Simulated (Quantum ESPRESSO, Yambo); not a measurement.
CsH (Fm-3m), treated twice.

The database entry behind the starting cell differs from later determinations by our own check (0.1 to 0.3 % short, probably kX units), so it need not match the best structure at ambient conditions.

```xyz
2
Lattice="0.0000 3.1880 3.1880 3.1880 0.0000 3.1880 3.1880 3.1880 0.0000" Properties=species:S:1:pos:R:3 pbc="T T T"
Cs    0.0000    0.0000    0.0000
H     3.1880    3.1880    3.1880
```

The cell and positions come from the Crystallography Open Database and are kept as given unless a step says otherwise. Spin-orbit coupling is left out unless a run names it.

The first (Yambo, G0W0 on PBEsol, norm-conserving files, 4×4×4 mesh, 242 bands, screening to 217.7 eV, Godby-Needs plasmon pole) moved the gap on the mesh from 2.15 eV to 4.34 eV.

Question: What gap does the second give (Yambo, one-shot Hartree-Fock on PBEsol, norm-conserving files, 4×4×4 mesh, 242 bands, static)?

9.09 eV, that is +4.75 eV from the first. Without screening, exchange opens the gap far too much.

The many-body steps are scalar-relativistic: spin-orbit coupling is not in them.

Wall times in the study that this comes from, which may hold more runs than are used here (CsH, 2 atoms, cutoff 64 Ry), all on 4 MPI ranks of Arm Neoverse V2, shared host:

| program | run | level | k-mesh | bands | screening cutoff | frequencies | wall time |
| --- | --- | --- | --- | --- | --- | --- | --- |
| Quantum ESPRESSO's pw.x | SCF | PBEsol | 6×6×6 | – | – | – | 3.5 s |
| Quantum ESPRESSO's pw.x | states at fixed density | PBEsol | 4×4×4 | 586 | – | – | 86 s |

Each time is that of one step. Some steps read the files of earlier runs, which need not all be listed here.

[Paths, hosts, dates, memory and timing lines, banners, echoed tables and standing remarks are left out of the program output.]

[Logs are printed without paths, hosts, clocks, repeated set-up lines and the standing remarks that a program may print on its own settings, such as how far it seeks lower states.]

[Runs of the session that timed out or met a known fault of the program may be left out.]

[Hosts, paths, dates, database ids (printed as entryN), source tags and the programs' standing remarks are cut or masked in the printed files.]

[This study's Quantum ESPRESSO runs used version 7.5.]
